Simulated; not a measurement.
## The substitutional impurity Co_C in C (Fd-3m) at charge −1

Aim: the structure, spin and electronic states of Co_C in C (Fd-3m) with charge −1. The model is a cell of 128 host atoms with 1 C taken out and 1 Co put in.

Method: plane-wave PAW DFT, PBEsol; relaxation and single points of a defect supercell at fixed charge in a uniform background.

### Step 1. The starting structure

The cell holds 128 atoms: 127 C and 1 Co. Its edges and angles: a = 10.052 Å, b = 10.052 Å, c = 10.052 Å, α = 60.0°, β = 60.0°, γ = 60.0°. It derives from C (space group Fd-3m). Nearest the centre at fractional (0.500, 0.500, 0.500): Co85 at 0.00 Å, C86 at 1.54 Å, C54 at 1.54 Å, C78 at 1.54 Å, C84 at 1.54 Å, C53 at 2.51 Å, C55 at 2.51 Å, C83 at 2.51 Å. The cell carries charge −1.

The host's dielectric constants go in as inputs: 5.87 for the electrons alone, 5.87 with the ions, from a response run on this crystal (DFPT, PBEsol) at that run's own cell.

The cell's shortest repeat is 10.1 Å.

### Step 2. Relaxation, PBEsol

Each atom starts 0.05 Å or so off its site in a random direction: a symmetric start keeps its symmetry, and would miss off-centre moves and Jahn–Teller distortions. Forces are taken at one point at (¼, ¼, ¼). The cell holds 1 electron more than the neutral one, with a uniform background that keeps it neutral on the whole.

Contents of qm1.relax/input.yaml:

```yaml
crystal:
  lattice:
    - [0.0, 1.77688093, 1.77688093]
    - [1.77688093, 0.0, 1.77688093]
    - [1.77688093, 1.77688093, 0.0]
  atoms:
    - { symbol: C, position: [0.0, 0.0, 0.0] }
    - { symbol: C, position: [0.25, 0.25, 0.25] }
  supercell: [4, 4, 4]
  defects: [{ substitution: { at: 84, symbol: Co } }]
total_charge: -1
basis:
  ecutwfc: 420
  xc_grid: 2
hamiltonian:
  xc: pbesol
  pseudopotentials: { kind: paw, paw: { folder: soft_1 }, xc_functional: pbe }
kpoints:
  mp_grid: { grid: [1, 1, 1], shift: [0.25, 0.25, 0.25] }
scf:
  occupations: { method: fixed }
  max_iter: 80
output:
  forces: true
  charged_corrections: { epsilon: 5.87, static_epsilon: 5.87 }
relax:
  f_tol: 0.02
  max_steps: 80
  random_displacement: { amplitude: 0.05, seed: 9493 }
checkpoint:
  write: "../qm1.relax.run"
  compress: false
  write_wavefunctions: true
  write_every: 100000
```

The run is started by

```
$ dft run input.yaml --threads 4 --pin off --max-ram 15073MiB --backend cpu --events-out ev --progress --plain --runs-dir out
```

Numbers of over 12 decimals in the logs are rounded to 6 here.

The log of the run:

```text
[... repeated set-up lines and file paths are left out, and long positions are rounded to six places ...]
Engine: dft, aarch64-unknown-linux-gnu
Pseudopotentials: kind: paw
Pseudopotential: C, paw, valence charge 4, recommended cutoff 420 eV (normal), soft_1/C.paw
Pseudopotential: Co, paw, valence charge 17, recommended cutoff 420 eV (normal), soft_1/Co.paw
Functional definition: PBEsol
  exchange = pbesol_x
  correlation = pbesol_c
Crystal: 128 atoms, lattice volume = 718.100 Å³
Basis set: ecut = 420 eV, 14163 PW (Γ), exchange–correlation on 144×144×144 points (8 copies of the dense FFT grid, shifted against one another)
Bands: 391, of which v1, the nominal top of the filled ones, is band 263 counted from 1 (262 counted from 0)
Symmetry: 1 space group operations
k-points: 1
Non-local potential: C, projectors of the file, l = 0: 2, l = 1: 2, l = 2: 1
Non-local potential: Co, projectors of the file, l = 0: 3, l = 1: 2, l = 2: 3, l = 3: 1
PAW form: soft (Blöchl's): semilocal exchange-correlation on the pseudo side does not see the compensation charge
PAW frozen core: C, regenerated for the run's functional, and the local potential with it (the file was generated under x = pbe(κ = 0.804, μ = 0.219515), c = pbe(β = 0.066725))
PAW frozen core: Co, regenerated for the run's functional, and the local potential with it (the file was generated under x = pbe(κ = 0.804, μ = 0.219515), c = pbe(β = 0.066725))
PAW one-centre angular grid: C, 110 points (default); XC on 64 Gauss nodes
PAW one-centre angular grid: Co, 590 points (default); XC on 64 Gauss nodes
Initial density: superposition of atomic densities (chi_scale 0.1, normalization cell, long waves kept (reshape's long-wave potential 0.37 eV rms))
Initial wavefunctions: pseudopotential atomic-orbital guess
Functional: x = pbesol(κ = 0.804, μ = 0.123457), c = pbesol(β = 0.046)
SCF iter   1: F=—  HF=-36435.170424 eV  |F-HF|=—  |Δ(HF+E_count)|=         —  Δρ=1.74e-1  dr2=2.44e2  ethr=3.10e-3  ⟨swp⟩=5.0  Hψ=1303  notcnv=0  defer=126
preconditioner: auto → Resta (q_TF=auto, 2.590 Å⁻¹)  ε∞=4.4  [insulator: Δε(μ)=0.385 eV  Ē_g=17.157 eV  n_scr=180 (ndim 8)  ℏωp=31.5 eV  f_vac=0.000  ε∞_Penn≈4.4]
SCF iter   2: F=—  HF=-36413.806959 eV  |F-HF|=—  |Δ(HF+E_count)|=    2.14e1  Δρ=1.99e-1  dr2=2.35e2  ethr=3.10e-3  ⟨swp⟩=4.0  Hψ=949  notcnv=0  defer=122
SCF iter   3: F=—  HF=-36394.334794 eV  |F-HF|=—  |Δ(HF+E_count)|=    1.95e1  Δρ=9.81e-2  dr2=6.00e1  ethr=3.10e-3  ⟨swp⟩=4.0  Hψ=932  notcnv=0  defer=124
SCF iter   4: F=—  HF=-36383.383431 eV  |F-HF|=—  |Δ(HF+E_count)|=    1.10e1  Δρ=4.00e-2  dr2=1.40e1  ethr=3.10e-3  ⟨swp⟩=3.0  Hψ=666  notcnv=0  defer=126
SCF iter   5: F=—  HF=-36381.374585 eV  |F-HF|=—  |Δ(HF+E_count)|=    2.01e0  Δρ=1.64e-2  dr2=2.72e0  ethr=2.66e-3  ⟨swp⟩=3.0  Hψ=408  notcnv=0  defer=124
SCF iter   6: F=—  HF=-36380.945389 eV  |F-HF|=—  |Δ(HF+E_count)|=   4.29e-1  Δρ=9.19e-3  dr2=7.47e-1  ethr=5.17e-4  ⟨swp⟩=3.0  Hψ=318  notcnv=0  defer=126
SCF iter   7: F=—  HF=-36381.068772 eV  |F-HF|=—  |Δ(HF+E_count)|=   1.23e-1  Δρ=1.84e-2  dr2=2.08e0  ethr=1.42e-4  ⟨swp⟩=3.0  Hψ=666  notcnv=0  defer=126  recentre
SCF iter   8: F=—  HF=-36380.853804 eV  |F-HF|=—  |Δ(HF+E_count)|=   2.15e-1  Δρ=4.25e-3  dr2=1.19e-1  ethr=1.42e-4  ⟨swp⟩=3.0  Hψ=537  notcnv=0  defer=126
SCF iter   9: F=—  HF=-36380.846320 eV  |F-HF|=—  |Δ(HF+E_count)|=   7.48e-3  Δρ=3.62e-3  dr2=8.30e-2  ethr=2.25e-5  ⟨swp⟩=3.0  Hψ=536  notcnv=0  defer=126
SCF iter  10: F=—  HF=-36380.847175 eV  |F-HF|=—  |Δ(HF+E_count)|=   8.55e-4  Δρ=3.36e-3  dr2=7.30e-2  ethr=1.58e-5  ⟨swp⟩=2.0  Hψ=402  notcnv=0  defer=126
SCF iter  11: F=—  HF=-36380.838698 eV  |F-HF|=—  |Δ(HF+E_count)|=   8.48e-3  Δρ=1.51e-3  dr2=1.29e-2  ethr=1.39e-5  ⟨swp⟩=3.0  Hψ=274  notcnv=0  defer=122
SCF iter  12: F=—  HF=-36380.837272 eV  |F-HF|=—  |Δ(HF+E_count)|=   1.43e-3  Δρ=1.14e-3  dr2=9.17e-3  ethr=2.46e-6  ⟨swp⟩=2.0  Hψ=318  notcnv=0  defer=121
SCF iter  13: F=—  HF=-36380.835738 eV  |F-HF|=—  |Δ(HF+E_count)|=   1.53e-3  Δρ=7.47e-4  dr2=3.21e-3  ethr=1.74e-6  ⟨swp⟩=3.0  Hψ=320  notcnv=0  defer=121
SCF iter  14: F=—  HF=-36380.835840 eV  |F-HF|=—  |Δ(HF+E_count)|=   1.02e-4  Δρ=9.37e-4  dr2=5.34e-3  ethr=6.11e-7  ⟨swp⟩=2.0  Hψ=535  notcnv=0  defer=121
SCF iter  15: F=—  HF=-36380.835578 eV  |F-HF|=—  |Δ(HF+E_count)|=   2.61e-4  Δρ=4.27e-4  dr2=1.15e-3  ethr=6.11e-7  ⟨swp⟩=2.0  Hψ=271  notcnv=0  defer=121
SCF iter  16: F=—  HF=-36380.835535 eV  |F-HF|=—  |Δ(HF+E_count)|=   4.36e-5  Δρ=3.40e-4  dr2=7.15e-4  ethr=2.18e-7  ⟨swp⟩=2.0  Hψ=271  notcnv=0  defer=121
SCF iter  17: F=-36380.835484 eV  HF=-36380.835491 eV  |F-HF|=7.90e-6  |Δ(HF+E_count)|=   4.34e-5  Δρ=3.82e-5  dr2=8.01e-6  ethr=1.90e-9  ⟨swp⟩=4.0  Hψ=1235  notcnv=0
SCF 1 converged in 17 iterations: F = -36380.835484 eV  dr2 = 8.01e-6
  greatest PAW one-centre occupation: 1.005 electrons in one spin orbital (limit 2), on the Co atom at site 84 (counted from 0), in its partial waves of l = 1
relax step   1: F+E_penalty+E_count = -36380.83548356 eV  Δ(F+E_penalty+E_count) = +0.000e0 eV  max|allowed force component| = 1.160e1 eV/Å  Δτ_max = 0.0000 Å  (17 SCF iters, dr2 threshold 1.00e-5 eV, accepted)
[... the SCF cycles and remarks between the steps are left out from here to the last step ...]
relax step   2: F+E_penalty+E_count = -36390.10235663 eV  Δ(F+E_penalty+E_count) = -9.267e0 eV  max|allowed force component| = 6.217e0 eV/Å  Δτ_max = 0.1264 Å  (7 SCF iters, dr2 threshold 1.00e-4 eV, accepted)
relax step   3: F+E_penalty+E_count = -36392.38811827 eV  Δ(F+E_penalty+E_count) = -2.286e0 eV  max|allowed force component| = 3.027e0 eV/Å  Δτ_max = 0.2000 Å  (7 SCF iters, dr2 threshold 1.00e-4 eV, accepted)
relax step   4: F+E_penalty+E_count = -36392.85255526 eV  Δ(F+E_penalty+E_count) = -4.644e-1 eV  max|allowed force component| = 1.105e0 eV/Å  Δτ_max = 0.0648 Å  (6 SCF iters, dr2 threshold 1.00e-4 eV, accepted)
relax step   5: F+E_penalty+E_count = -36392.77029187 eV  Δ(F+E_penalty+E_count) = +8.226e-2 eV  max|allowed force component| = 1.520e0 eV/Å  Δτ_max = 0.1044 Å  (8 SCF iters, dr2 threshold 1.00e-4 eV, rejected (line search))
relax step   6: F+E_penalty+E_count = -36392.94713674 eV  Δ(F+E_penalty+E_count) = -9.458e-2 eV  max|allowed force component| = 3.053e-1 eV/Å  Δτ_max = 0.0478 Å  (9 SCF iters, accepted)
relax step   7: F+E_penalty+E_count = -36392.95263200 eV  Δ(F+E_penalty+E_count) = -5.495e-3 eV  max|allowed force component| = 1.416e-1 eV/Å  Δτ_max = 0.0087 Å  (5 SCF iters, dr2 threshold 7.12e-6 eV, accepted)
[...]
relax step  14: F+E_penalty+E_count = -36392.95660419 eV  Δ(F+E_penalty+E_count) = -1.236e-5 eV  max|allowed force component| = 8.554e-3 eV/Å  Δτ_max = 0.0005 Å  (5 SCF iters, accepted)
relax step  15: F+E_penalty+E_count = -36392.95661168 eV  Δ(F+E_penalty+E_count) = -7.486e-6 eV  max|allowed force component| = 9.945e-3 eV/Å  Δτ_max = 0.0004 Å  (5 SCF iters, accepted)
relax step  16: F+E_penalty+E_count = -36392.95701460 eV  Δ(F+E_penalty+E_count) = -4.029e-4 eV  max|allowed force component| = 1.648e-1 eV/Å  Δτ_max = 0.0179 Å  (8 SCF iters, accepted)
relax step  17: F+E_penalty+E_count = -36392.95872177 eV  Δ(F+E_penalty+E_count) = -1.707e-3 eV  max|allowed force component| = 3.155e-1 eV/Å  Δτ_max = 0.0238 Å  (5 SCF iters, dr2 threshold 2.72e-5 eV, accepted)
relax step  18: F+E_penalty+E_count = -36392.96263940 eV  Δ(F+E_penalty+E_count) = -3.918e-3 eV  max|allowed force component| = 4.145e-1 eV/Å  Δτ_max = 0.0279 Å  (6 SCF iters, dr2 threshold 9.96e-5 eV, accepted)
relax step  19: F+E_penalty+E_count = -36392.64688038 eV  Δ(F+E_penalty+E_count) = +3.158e-1 eV  max|allowed force component| = 2.171e0 eV/Å  Δτ_max = 0.1976 Å  (7 SCF iters, dr2 threshold 1.00e-4 eV, rejected (line search))
relax step  20: F+E_penalty+E_count = -36392.88832377 eV  Δ(F+E_penalty+E_count) = +7.432e-2 eV  max|allowed force component| = 1.150e0 eV/Å  Δτ_max = 0.0988 Å  (9 SCF iters, rejected (line search))
relax step  21: F+E_penalty+E_count = -36392.97493174 eV  Δ(F+E_penalty+E_count) = -1.229e-2 eV  max|allowed force component| = 1.753e-1 eV/Å  Δτ_max = 0.0189 Å  (9 SCF iters, accepted)
relax step  22: F+E_penalty+E_count = -36392.95734018 eV  Δ(F+E_penalty+E_count) = +1.759e-2 eV  max|allowed force component| = 5.488e-1 eV/Å  Δτ_max = 0.0808 Å  (7 SCF iters, dr2 threshold 5.49e-6 eV, rejected (line search))
relax step  23: F+E_penalty+E_count = -36392.98219779 eV  Δ(F+E_penalty+E_count) = -7.266e-3 eV  max|allowed force component| = 1.027e-1 eV/Å  Δτ_max = 0.0273 Å  (9 SCF iters, accepted)
relax step  24: F+E_penalty+E_count = -36392.97949254 eV  Δ(F+E_penalty+E_count) = +2.705e-3 eV  max|allowed force component| = 1.397e-1 eV/Å  Δτ_max = 0.0356 Å  (7 SCF iters, dr2 threshold 1.89e-6 eV, rejected (line search))
relax step  25: F+E_penalty+E_count = -36392.98404156 eV  Δ(F+E_penalty+E_count) = -1.844e-3 eV  max|allowed force component| = 3.037e-2 eV/Å  Δτ_max = 0.0105 Å  (8 SCF iters, accepted)
relax step  26: F+E_penalty+E_count = -36392.98409571 eV  Δ(F+E_penalty+E_count) = -5.415e-5 eV  max|allowed force component| = 3.725e-2 eV/Å  Δτ_max = 0.0046 Å  (6 SCF iters, accepted)
relax step  27: F+E_penalty+E_count = -36392.98360597 eV  Δ(F+E_penalty+E_count) = +4.897e-4 eV  max|allowed force component| = 9.203e-2 eV/Å  Δτ_max = 0.0061 Å  (7 SCF iters, rejected (line search))
SCF iter   1: F=—  HF=-36392.985291 eV  |F-HF|=—  |Δ(HF+E_count)|=         —  Δρ=5.01e-4  dr2=1.66e-3  ethr=3.72e-6  ⟨swp⟩=5.0  Hψ=498  notcnv=0  defer=126
SCF iter   2: F=—  HF=-36392.984898 eV  |F-HF|=—  |Δ(HF+E_count)|=   3.94e-4  Δρ=1.71e-4  dr2=1.23e-4  ethr=3.16e-7  ⟨swp⟩=2.0  Hψ=662  notcnv=0  defer=120
SCF iter   3: F=—  HF=-36392.984915 eV  |F-HF|=—  |Δ(HF+E_count)|=   1.68e-5  Δρ=1.44e-4  dr2=9.91e-5  ethr=2.34e-8  ⟨swp⟩=3.0  Hψ=541  notcnv=0  defer=120
SCF iter   4: F=—  HF=-36392.984200 eV  |F-HF|=—  |Δ(HF+E_count)|=   7.14e-4  Δρ=1.54e-4  dr2=1.30e-4  ethr=1.88e-8  ⟨swp⟩=3.0  Hψ=542  notcnv=0  defer=120
SCF iter   5: F=—  HF=-36392.984186 eV  |F-HF|=—  |Δ(HF+E_count)|=   1.42e-5  Δρ=1.03e-5  dr2=4.37e-7  ethr=1.88e-8  ⟨swp⟩=3.0  Hψ=536  notcnv=0  defer=120
SCF iter   6: F=-36392.984186 eV  HF=-36392.984186 eV  |F-HF|=7.69e-9  |Δ(HF+E_count)|=   7.02e-8  Δρ=2.40e-6  dr2=2.63e-8  ethr=1.90e-11  ⟨swp⟩=5.0  Hψ=982  notcnv=0
SCF 28 converged in 6 iterations: F = -36392.984186 eV  dr2 = 2.63e-8
relax step  28: F+E_penalty+E_count = -36392.98418615 eV  Δ(F+E_penalty+E_count) = -9.045e-5 eV  max|allowed force component| = 6.215e-3 eV/Å  Δτ_max = 0.0020 Å  (6 SCF iters, accepted)
NSCF: frozen V_eff on 1 k-points
the band table was solved once a step of the walk had ended and its energy, with any forces and stress, was formed, with the checks that follow a solve (1730 applications of the Hamiltonian). They found nothing against the state; [...]
SCF converged after 6 iterations
Free energy (F): -36392.984186 eV
Harris-Foulkes:  -36392.984186 eV  (|F-HF|=7.69e-9)
Internal energy: -36392.984186 eV  (E = F + TS)
E sigma→0 (E₀):  -36392.984186 eV
Fermi energy:    16.514661 eV
--- Per-component energies (eV) ---
  E_band       = 2065.438817
  E_kinetic    = 11797.515830
  E_local      = -11199.838453  (includes V_loc(G=0)·N_el)
  E_nonlocal   = 3372.050332
  E_hartree    = 3638.017932
  E_xc         = -6141.610169
  E_vxc        = -7615.289134  (∫ρ·V_xc dr)
  E_paw        = -13753.369840  (= ΣΔE_a)
  E_vpaw       = -1565.043136  (= ΣTr[D̂ρ^β])
  E_aug_tail   = 0.002582  (compensation charges beyond the density's cutoff)
  E_ewald      = -24108.620581
  E_core_change = 2.868181  (= ΣΔE_core)
  E_smearing   = -0.000000  (= −TS)
  E_closure    = -0.000000  (closes the sum)
  E_deformation_potential = -22.069099  (in the stress; not in F)
  Σ components = -36392.984186   (vs F -36392.984186, Δ=0.00e0)
--- Forces (eV/Å), atoms counted from 1 ---
  atom   1  C      0.00043177     0.00042257     0.00003470
  atom   2  C      0.00052368     0.00003816    -0.00011864
  [... 50 atoms left out ...]
  atom  53  C     -0.00133038     0.00180107     0.00223938
  atom  54  C     -0.00004791     0.00005590     0.00127063
  atom  55  C     -0.00081053    -0.00171724     0.00122566
  [... 5 atoms left out ...]
  atom  61  C     -0.00154542     0.00219259    -0.00035463
  [... 16 atoms left out ...]
  atom  78  C     -0.00040921    -0.00027128     0.00277261
  atom  79  C     -0.00110960     0.00035644    -0.00129504
  [... 4 atoms left out ...]
  atom  84  C      0.00234843    -0.00054550     0.00268462
  atom  85  Co    -0.00029479     0.00014686    -0.00621591
  atom  86  C      0.00049090     0.00123060     0.00008607
  atom  87  C     -0.00116830    -0.00225963     0.00148016
  [... 41 atoms left out ...]
  max |Σ_I F_I| component: 7.38e-5 eV/Å
--- Charged-cell corrections in eV (Makov–Payne, q = -1.000 e, ε = 5.870) ---
  F (periodic)     = -36392.984186  (uncorrected; the corrections below are reported, never added to it)
  E_corr1          = +0.395605  (monopole, q²α_M/2εL)
  F Makov-Payne    = -36392.588581  (F + E_corr1; no measured alignment; for a localised charge, not one spread in a band: unchecked)
  no potential alignment in this run, which stands beside a crystal: run the host's input off dft write-host-input, and read the two finished runs by dft place-levels (neither reads a slab, a wire or a sheet, whose cell leaves a vacuum)
--- Band table (eV) ---
  k-point 0: bands = ["-78.8908", "-42.6077", "-42.4294", "-42.2788", [... 383 left out ...] "24.4863", "24.6222", "24.6276", "24.6473"]
--- Relaxed structure (28 steps of the walk, 21 accepted, 0 SCFs on fresh bases) ---
  F+E_penalty+E_count = -36392.98418615 eV   max|allowed force component| = 6.215e-3 eV/Å
  atoms:
    - { symbol: C, position: [0.000128, 0.000149, 0.000125] }
    - { symbol: C, position: [0.062859, 0.062880, 0.062399] }
    [... 50 atoms left out ...]
    - { symbol: C, position: [0.249165, 0.501076, 0.499357] }
    - { symbol: C, position: [0.300965, 0.566493, 0.565323] }
    - { symbol: C, position: [0.250235, 0.500995, 0.749793] }
    [... 5 atoms left out ...]
    - { symbol: C, position: [0.249200, 0.751284, 0.499891] }
    [... 16 atoms left out ...]
    - { symbol: C, position: [0.566468, 0.300984, 0.565318] }
    - { symbol: C, position: [0.500972, 0.250267, 0.749783] }
    [... 4 atoms left out ...]
    - { symbol: C, position: [0.566277, 0.566275, 0.284486] }
    - { symbol: Co, position: [0.514568, 0.514586, 0.489497] }
    - { symbol: C, position: [0.571051, 0.571086, 0.583903] }
    - { symbol: C, position: [0.501630, 0.501653, 0.757528] }
    [... 41 atoms left out ...]
```

The job ended after 7.7 min (4 threads of Arm Neoverse V1, shared host; peak memory 1.9 GiB; 29 min of CPU time).

The steps of the relaxation (22 of 28):

```
step  energy less that of the first step (eV)  largest force component (eV/Å)
   1                                   0.0000                         11.6022
   2                                  -9.2669                          6.2171
   4                                 -12.0171                          1.1048
   5                                 -11.9348                          1.5205
   6                                 -12.1117                          0.3053
   7                                 -12.1171                          0.1416
   9                                 -12.1191                          0.1124
  10                                 -12.1208                          0.0440
  11                                 -12.1209                          0.0282
  13                                 -12.1211                          0.0171
  14                                 -12.1211                          0.0086
  15                                 -12.1211                          0.0099
  16                                 -12.1215                          0.1648
  18                                 -12.1272                          0.4145
  19                                 -11.8114                          2.1709
  20                                 -12.0528                          1.1504
  22                                 -12.1219                          0.5488
  23                                 -12.1467                          0.1027
  24                                 -12.1440                          0.1397
  25                                 -12.1486                          0.0304
  27                                 -12.1481                          0.0920
  28                                 -12.1487                          0.0062
```

Relaxation steps 5, 8, 19, 20, 22, 24, 27 were tried and not accepted.

The atoms that moved most (Å, from the sites as typed, ahead of the random displacement, the mean shift of all atoms taken out):

```
atom      dx      dy      dz  length
 C86   0.210   0.210   0.115   0.319
 C84  -0.175  -0.175   0.047   0.252
Co85   0.026   0.026   0.201   0.204
 C78  -0.065   0.045  -0.060   0.099
 C54   0.045  -0.065  -0.060   0.099
 C87   0.062   0.062   0.017   0.089
 C83  -0.061  -0.061   0.001   0.087
 C88   0.040   0.040  -0.008   0.058
```

The largest force component ends at 0.0062 eV/Å, within the tolerance of 0.02 eV/Å. The energy fell by 12.15 eV, counted from the randomly displaced start.

Neighbours of Co85 at the end:

```
atom  distance (Å)
 C84         1.707
 C86         1.716
 C78         1.762
 C54         1.762
C117         2.394
 C93         2.394
 C91         2.416
C115         2.417
```

(Continued in part 2 of 2.)

[Logs are printed without paths, hosts, clocks, repeated set-up lines and the standing remarks that a program may print on its own settings, such as how far it seeks lower states.]

[Hosts, paths, dates, database ids (printed as entryN), source tags and the programs' standing remarks are cut or masked in the printed files.]

[A defect's name tells the site on which it was built; relaxed atoms can leave that site.]

[For some hosts the program warned that the k-mesh of the response run may be too coarse for force constants and the static dielectric constant; such warnings are not shown here.]
